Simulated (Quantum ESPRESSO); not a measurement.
# SiC (F-43m): thermal conductivity from displaced supercells, part 2 of 5

Wanted: κ(T) of SiC with its sensitivity to mesh, solver and scattering.

What experiment has found for this phase:
- thermal conductivity 360 W/m/K near room temperature (given in “Combining the AFLOW GIBBS and Elastic Libraries to efficiently and robustly screen thermo-mechanical properties of solids”, 2017, arXiv:1611.05714)

Quantum ESPRESSO 7.5; DFT LDA, scalar-relativistic, plane waves, GBRV ultrasoft pseudopotentials.

So far. Step 2 (A first coarse run): The start is under -4.5 GPa at this level and looks like an insulator or semiconductor on this mesh.

**3. Relaxation**

The vibrations must be taken about the equilibrium of this functional, not about the starting cell, so the structure is relaxed.

File relax.in:

```
 &control
    calculation='vc-relax',
    prefix='x',
    outdir='./tmp',
    pseudo_dir='./pseudo',
    tprnfor=.true.,
    tstress=.true.,
    forc_conv_thr=2.0d-05,
    etot_conv_thr=1.0d-07,
    nstep=40,
 /
 &system
    ibrav=0,
    nat=2,
    ntyp=2,
    ecutwfc=45.0,
    ecutrho=270.0,
    occupations='fixed',
    nbnd=6,
 /
 &electrons
    conv_thr=1.0d-11,
    mixing_beta=0.7,
    electron_maxstep=100,
 /
 &ions
 /
 &cell
    press_conv_thr=0.1,
 /
ATOMIC_SPECIES
 Si     28.0850  Si.upf
 C      12.0110  C.upf
CELL_PARAMETERS angstrom
     0.000000000    2.179000000    2.179000000
     2.179000000    0.000000000    2.179000000
     2.179000000    2.179000000    0.000000000
ATOMIC_POSITIONS crystal
 Si     0.000000000   0.000000000   0.000000000
 C      0.250000000   0.250000000   0.250000000
K_POINTS automatic
 10 10 10 0 0 0
```

Command:

```sh
> OMP_NUM_THREADS=1 mpirun -n 8 pw.x -nk 8 -in relax.in > relax.out
```

What it wrote:

```text
[banner, memory and clock lines left out]
Program PWSCF v.7.5

     Message from routine setup:
     using ibrav=0 with symmetry is DISCOURAGED, use correct ibrav instead

     G-vector sticks info

     bravais-lattice index     =            0
     lattice parameter (alat)  =       5.8233  a.u.
     unit-cell volume          =     139.6363 (a.u.)^3
     number of atoms/cell      =            2
     number of atomic types    =            2
     number of electrons       =         8.00
     number of Kohn-Sham states=            6
     kinetic-energy cutoff     =      45.0000  Ry
     charge density cutoff     =     270.0000  Ry
     scf convergence threshold =      1.0E-11
     mixing beta               =       0.7000
     number of iterations used =            8  plain     mixing
     energy convergence thresh.=      1.0E-07
     force convergence thresh. =      2.0E-05
     press convergence thresh. =      1.0E-01
     Exchange-correlation= SLA  PZ   NOGX NOGC
                           (   1   1   0   0   0   0   0)
     nstep                     =           40

     celldm(1)=   5.823326  celldm(2)=   0.000000  celldm(3)=   0.000000
     celldm(4)=   0.000000  celldm(5)=   0.000000  celldm(6)=   0.000000

     crystal axes: (cart. coord. in units of alat)
               a(1) = (   0.000000   0.707107   0.707107 )
               a(2) = (   0.707107   0.000000   0.707107 )
               a(3) = (   0.707107   0.707107   0.000000 )

     reciprocal axes: (cart. coord. in units 2 pi/alat)
               b(1) = ( -0.707107  0.707107  0.707107 )
               b(2) = (  0.707107 -0.707107  0.707107 )
               b(3) = (  0.707107  0.707107 -0.707107 )

     PseudoPot. # 1 for Si read from file:
     ./pseudo/Si.upf
     Pseudo is Ultrasoft + core correction, Zval =  4.0
     Using radial grid of  899 points,  6 beta functions with:
                l(1) =   0
                l(2) =   0
                l(3) =   1
                l(4) =   1
                l(5) =   2
                l(6) =   2
     Q(r) pseudized with  8 coefficients,  rinner =    0.900   0.900   0.900
                                                       0.900   0.900

     PseudoPot. # 2 for C  read from file:
     ./pseudo/C.upf
     Pseudo is Ultrasoft + core correction, Zval =  4.0
     Using radial grid of  721 points,  4 beta functions with:
                l(1) =   0
                l(2) =   0
                l(3) =   1
                l(4) =   1
     Q(r) pseudized with  8 coefficients,  rinner =    1.100   1.100   1.100

     atomic species   valence    mass     pseudopotential
     Si                4.00    28.08500     Si( 1.00)
     C                 4.00    12.01100     C ( 1.00)

     24 Sym. Ops. (no inversion) found

   Cartesian axes

     site n.     atom                  positions (alat units)
         1        Si     tau(   1) = (   0.0000000   0.0000000   0.0000000  )
         2        C      tau(   2) = (   0.3535534   0.3535534   0.3535534  )

     number of k points=    47
                       cart. coord. in units 2pi/alat
        k(    1) = (   0.0000000   0.0000000   0.0000000), wk =   0.0020000
        k(    2) = (   0.0707107   0.0707107  -0.0707107), wk =   0.0160000
        k(    3) = (   0.1414214   0.1414214  -0.1414214), wk =   0.0160000
        k(    4) = (   0.2121320   0.2121320  -0.2121320), wk =   0.0160000
        k(    5) = (   0.2828427   0.2828427  -0.2828427), wk =   0.0160000
        k(    6) = (  -0.3535534  -0.3535534   0.3535534), wk =   0.0080000
        k(    7) = (   0.1414214  -0.0000000   0.0000000), wk =   0.0120000
        k(    8) = (   0.2121320   0.0707107  -0.0707107), wk =   0.0480000
        k(    9) = (   0.2828427   0.1414214  -0.1414214), wk =   0.0480000
        k(   10) = (   0.3535534   0.2121320  -0.2121320), wk =   0.0480000
        k(   11) = (  -0.2828427  -0.4242641   0.4242641), wk =   0.0480000
        k(   12) = (  -0.2121320  -0.3535534   0.3535534), wk =   0.0480000
        k(   13) = (  -0.1414214  -0.2828427   0.2828427), wk =   0.0480000
        k(   14) = (  -0.0707107  -0.2121320   0.2121320), wk =   0.0480000
        k(   15) = (   0.0000000  -0.1414214   0.1414214), wk =   0.0240000
        k(   16) = (   0.2828427  -0.0000000   0.0000000), wk =   0.0120000
[...]
Dense  grid:    10417 G-vectors     FFT dimensions: (  32,  32,  32)

     Smooth grid:     5769 G-vectors     FFT dimensions: (  25,  25,  25)

     Initial potential from superposition of free atoms

     starting charge       7.9994, renormalised to       8.0000
     Starting wfcs are    8 randomized atomic wfcs

     per-process dynamical memory:    18.0 Mb

     Self-consistent Calculation

     iteration #  1     ecut=    45.00 Ry     beta= 0.70
     Davidson diagonalization with overlap
     ethr =  1.00E-02,  avg # of iterations =  3.0

     total energy              =     -21.03244852 Ry
     estimated scf accuracy    <       0.45502042 Ry

     iteration #  2     ecut=    45.00 Ry     beta= 0.70
     Davidson diagonalization with overlap
     ethr =  5.69E-03,  avg # of iterations =  2.0

     total energy              =     -21.17430150 Ry
     estimated scf accuracy    <       0.16936383 Ry

     iteration #  3     ecut=    45.00 Ry     beta= 0.70
     Davidson diagonalization with overlap
     ethr =  2.12E-03,  avg # of iterations =  1.8

     total energy              =     -21.19876838 Ry
     estimated scf accuracy    <       0.00218553 Ry

     iteration #  4     ecut=    45.00 Ry     beta= 0.70
     Davidson diagonalization with overlap
     ethr =  2.73E-05,  avg # of iterations =  4.5

     total energy              =     -21.19975830 Ry
     estimated scf accuracy    <       0.00112002 Ry

     iteration #  5     ecut=    45.00 Ry     beta= 0.70
     Davidson diagonalization with overlap
     ethr =  1.40E-05,  avg # of iterations =  2.1

     total energy              =     -21.20006467 Ry
     estimated scf accuracy    <       0.00006663 Ry

     iteration #  6     ecut=    45.00 Ry     beta= 0.70
     Davidson diagonalization with overlap
     ethr =  8.33E-07,  avg # of iterations =  3.1

     total energy              =     -21.20007352 Ry
     estimated scf accuracy    <       0.00000331 Ry

     iteration #  7     ecut=    45.00 Ry     beta= 0.70
     Davidson diagonalization with overlap
     ethr =  4.14E-08,  avg # of iterations =  3.6

     total energy              =     -21.20007577 Ry
     estimated scf accuracy    <       0.00000048 Ry

     iteration #  8     ecut=    45.00 Ry     beta= 0.70
     Davidson diagonalization with overlap
[...]
PseudoPot. # 2 for C  read from file:
     ./pseudo/C.upf
     Pseudo is Ultrasoft + core correction, Zval =  4.0
     Using radial grid of  721 points,  4 beta functions with:
                l(1) =   0
                l(2) =   0
                l(3) =   1
                l(4) =   1
     Q(r) pseudized with  8 coefficients,  rinner =    1.100   1.100   1.100

     atomic species   valence    mass     pseudopotential
     Si                4.00    28.08500     Si( 1.00)
     C                 4.00    12.01100     C ( 1.00)

     24 Sym. Ops. (no inversion) found

   Cartesian axes

     site n.     atom                  positions (alat units)
         1        Si     tau(   1) = (  -0.0000000   0.0000000   0.0000000  )
         2        C      tau(   2) = (   0.3511385   0.3511385   0.3511385  )

     number of k points=    47
                       cart. coord. in units 2pi/alat
[...]
k(   40) = (   0.0000000  -0.2847879   0.4271819), wk =   0.0480000
        k(   41) = (  -0.1423940  -0.5695758   0.7119698), wk =   0.0480000
        k(   42) = (  -0.0711970  -0.4983789   0.6407728), wk =   0.0960000
        k(   43) = (   0.0000000  -0.4271819   0.5695758), wk =   0.0480000
        k(   44) = (  -0.7119698   0.1423940  -0.0000000), wk =   0.0240000
        k(   45) = (  -0.1423940  -0.4271819   0.7119698), wk =   0.0480000
        k(   46) = (  -0.0711970  -0.3559849   0.6407728), wk =   0.0480000
        k(   47) = (  -0.7119698   0.2847879   0.0000000), wk =   0.0240000

     Dense  grid:    10177 G-vectors     FFT dimensions: (  32,  32,  32)

     Smooth grid:     5601 G-vectors     FFT dimensions: (  25,  25,  25)

     Initial potential from superposition of free atoms

     starting charge       7.9994, renormalised to       8.0000
     Starting wfcs are    8 randomized atomic wfcs

     per-process dynamical memory:    23.5 Mb

     Self-consistent Calculation

[...]
c_bands:  1 eigenvalues not converged
[...]
total energy              =     -21.20049691 Ry
[...]
iteration #  6     ecut=    45.00 Ry     beta= 0.70
     Davidson diagonalization with overlap
     ethr =  4.03E-07,  avg # of iterations =  1.8

     total energy              =     -21.20049812 Ry
     estimated scf accuracy    <       0.00000306 Ry

     iteration #  7     ecut=    45.00 Ry     beta= 0.70
     Davidson diagonalization with overlap
     ethr =  3.82E-08,  avg # of iterations =  2.1

     total energy              =     -21.20049923 Ry
     estimated scf accuracy    <       0.00000035 Ry

     iteration #  8     ecut=    45.00 Ry     beta= 0.70
     Davidson diagonalization with overlap
     ethr =  4.37E-09,  avg # of iterations =  2.3

     total energy              =     -21.20049931 Ry
     estimated scf accuracy    <          1.5E-09 Ry

     iteration #  9     ecut=    45.00 Ry     beta= 0.70
     Davidson diagonalization with overlap
     ethr =  1.87E-11,  avg # of iterations =  4.7

     total energy              =     -21.20049932 Ry
     estimated scf accuracy    <          1.5E-09 Ry

     iteration # 10     ecut=    45.00 Ry     beta= 0.70
     Davidson diagonalization with overlap
     ethr =  1.87E-11,  avg # of iterations =  2.0

     total energy              =     -21.20049932 Ry
     estimated scf accuracy    <          1.2E-10 Ry

     iteration # 11     ecut=    45.00 Ry     beta= 0.70
     Davidson diagonalization with overlap
     ethr =  1.51E-12,  avg # of iterations =  1.4

     total energy              =     -21.20049932 Ry
     estimated scf accuracy    <          5.3E-12 Ry

     iteration # 12     ecut=    45.00 Ry     beta= 0.70
     Davidson diagonalization with overlap
     ethr =  1.00E-13,  avg # of iterations =  2.1

     total energy              =     -21.20049932 Ry
     estimated scf accuracy    <          3.7E-12 Ry

     iteration # 13     ecut=    45.00 Ry     beta= 0.70
     Davidson diagonalization with overlap
     ethr =  1.00E-13,  avg # of iterations =  1.0

     End of self-consistent calculation

          k = 0.0000 0.0000 0.0000 (   725 PWs)   bands (ev):

[...]
k = 0.1424-0.0000 0.0000 (   693 PWs)   bands (ev):

[...]
k = 0.2848 0.1424-0.1424 (   700 PWs)   bands (ev):

[...]
k = 0.3560 0.2136-0.2136 (   698 PWs)   bands (ev):

[...]
k = 0.0000-0.1424 0.1424 (   694 PWs)   bands (ev):

[...]
k = 0.2848-0.0000 0.0000 (   693 PWs)   bands (ev):

[...]
k = 0.3560 0.0712-0.0712 (   693 PWs)   bands (ev):

[...]
k = 0.4272 0.1424-0.1424 (   698 PWs)   bands (ev):

[...]
k = 0.0000-0.2848 0.2848 (   688 PWs)   bands (ev):

[...]
k = 0.4272 0.0000-0.0000 (   701 PWs)   bands (ev):

[...]
k = 0.4984 0.0712-0.0712 (   693 PWs)   bands (ev):

[...]
k = 0.5696-0.0000 0.0000 (   700 PWs)   bands (ev):

[...]
k = 0.0000-0.5696 0.5696 (   696 PWs)   bands (ev):

[...]
k =-0.7120 0.0000 0.0000 (   692 PWs)   bands (ev):

[...]
k = 0.2848 0.1424-0.0000 (   687 PWs)   bands (ev):

[...]
k = 0.3560 0.2136-0.0712 (   697 PWs)   bands (ev):

[...]
k =-0.2136-0.3560 0.4984 (   694 PWs)   bands (ev):

[...]
k = 0.4272 0.1424 0.0000 (   694 PWs)   bands (ev):

[...]
k =-0.2136-0.4984 0.6408 (   699 PWs)   bands (ev):

[...]
k =-0.1424-0.4272 0.5696 (   703 PWs)   bands (ev):

[...]
k =-0.0712-0.3560 0.4984 (   699 PWs)   bands (ev):

[...]
k = 0.0000-0.2848 0.4272 (   692 PWs)   bands (ev):

[...]
k =-0.1424-0.5696 0.7120 (   695 PWs)   bands (ev):

[...]
k =-0.0712-0.4984 0.6408 (   700 PWs)   bands (ev):

[...]
k = 0.0000-0.4272 0.5696 (   701 PWs)   bands (ev):

    -0.9075   2.3463   3.7716   6.4126  13.7091  18.1530

          k =-0.7120 0.1424-0.0000 (   710 PWs)   bands (ev):

    -0.7187   1.8030   5.5926   5.6045  11.9655  14.8901

          k =-0.1424-0.4272 0.7120 (   700 PWs)   bands (ev):

    -1.3904   2.7096   4.5376   5.9385  14.3582  17.7444

          k =-0.0712-0.3560 0.6408 (   700 PWs)   bands (ev):

    -0.8248   2.3272   4.2080   5.5417  14.5867  18.0228

          k =-0.7120 0.2848 0.0000 (   700 PWs)   bands (ev):

    -0.5725   2.2889   4.5684   4.8033  14.1283  17.5400

     highest occupied, lowest unoccupied level (ev):     9.4769   10.7779

!    total energy              =     -21.20049932 Ry
     estimated scf accuracy    <          1.1E-14 Ry

     The total energy is the sum of the following terms:
     one-electron contribution =       5.71361346 Ry
     hartree contribution      =       2.29878337 Ry
     xc contribution           =      -8.13772277 Ry
     ewald contribution        =     -21.07517339 Ry

     convergence has been achieved in  13 iterations

     Forces acting on atoms (cartesian axes, Ry/au):

     atom    1 type  1   force =     0.00000000   -0.00000000    0.00000000
     atom    2 type  2   force =     0.00000000    0.00000000    0.00000000

     Total force =     0.000000     Total SCF correction =     0.000000

     Computing stress (Cartesian axis) and pressure

          total   stress  (Ry/bohr**3)                   (kbar)     P=       -0.07
  -0.00000048  -0.00000000  -0.00000000           -0.07       -0.00       -0.00
   0.00000000  -0.00000048  -0.00000000            0.00       -0.07       -0.00
  -0.00000000  -0.00000000  -0.00000048           -0.00       -0.00       -0.07

     XML data file, charge density, pseudopotentials, collected wavefunctions
```

It took 4.4 s on 8 MPI ranks of Arm Neoverse V2, shared host.

Relaxation path:

```
step  energy less that of the first step (eV)  largest force (eV/Å)  volume (Å³)
   1                                   0.0000                0.0000        20.69
   2                                  -0.0059                0.0000        20.22
   3                                  -0.0060                0.0000        20.27
   4                                  -0.0060                0.0000        20.27
   5                                  -0.0058                0.0000        20.27
```

```
conventional cell, symmetrised  before  after  change
                         a (Å)   4.358  4.328  -0.7 %
                         b (Å)   4.358  4.328  -0.7 %
                         c (Å)   4.358  4.328  -0.7 %
              volume (Å³/atom)   10.35  10.14  -2.0 %
```

The relaxed structure:

```cif
data_structure
_symmetry_space_group_name_H-M 'P 1'
_symmetry_Int_Tables_number 1
_cell_length_a 3.0605
_cell_length_b 3.0605
_cell_length_c 3.0605
_cell_angle_alpha 60.000
_cell_angle_beta 60.000
_cell_angle_gamma 60.000
_cell_volume 20.27
loop_
_atom_site_label
_atom_site_type_symbol
_atom_site_fract_x
_atom_site_fract_y
_atom_site_fract_z
_atom_site_occupancy
Si1 Si 0.00000 0.00000 0.00000 1
C2 C 0.25000 0.25000 0.25000 1
```

This step gave:

- volume per atom: 10.14 Å³
- pressure: -0.007000 GPa
- gap on the k-mesh: 1.301 eV

After the last step pw.x solved the final cell once more on a basis chosen for it, which moves the energy without moving the atoms.

(Part 2 of 5 ends here.)

[Logs are printed without paths, hosts, clocks, repeated set-up lines and the standing remarks that a program may print on its own settings, such as how far it seeks lower states.]

[Hosts, paths, dates, database ids (printed as entryN), source tags and the programs' standing remarks are cut or masked in the printed files.]

[A step with changed settings may run another functional than the one named; its input shows which.]

[Of the runs on displaced cells, only some may be shown.]
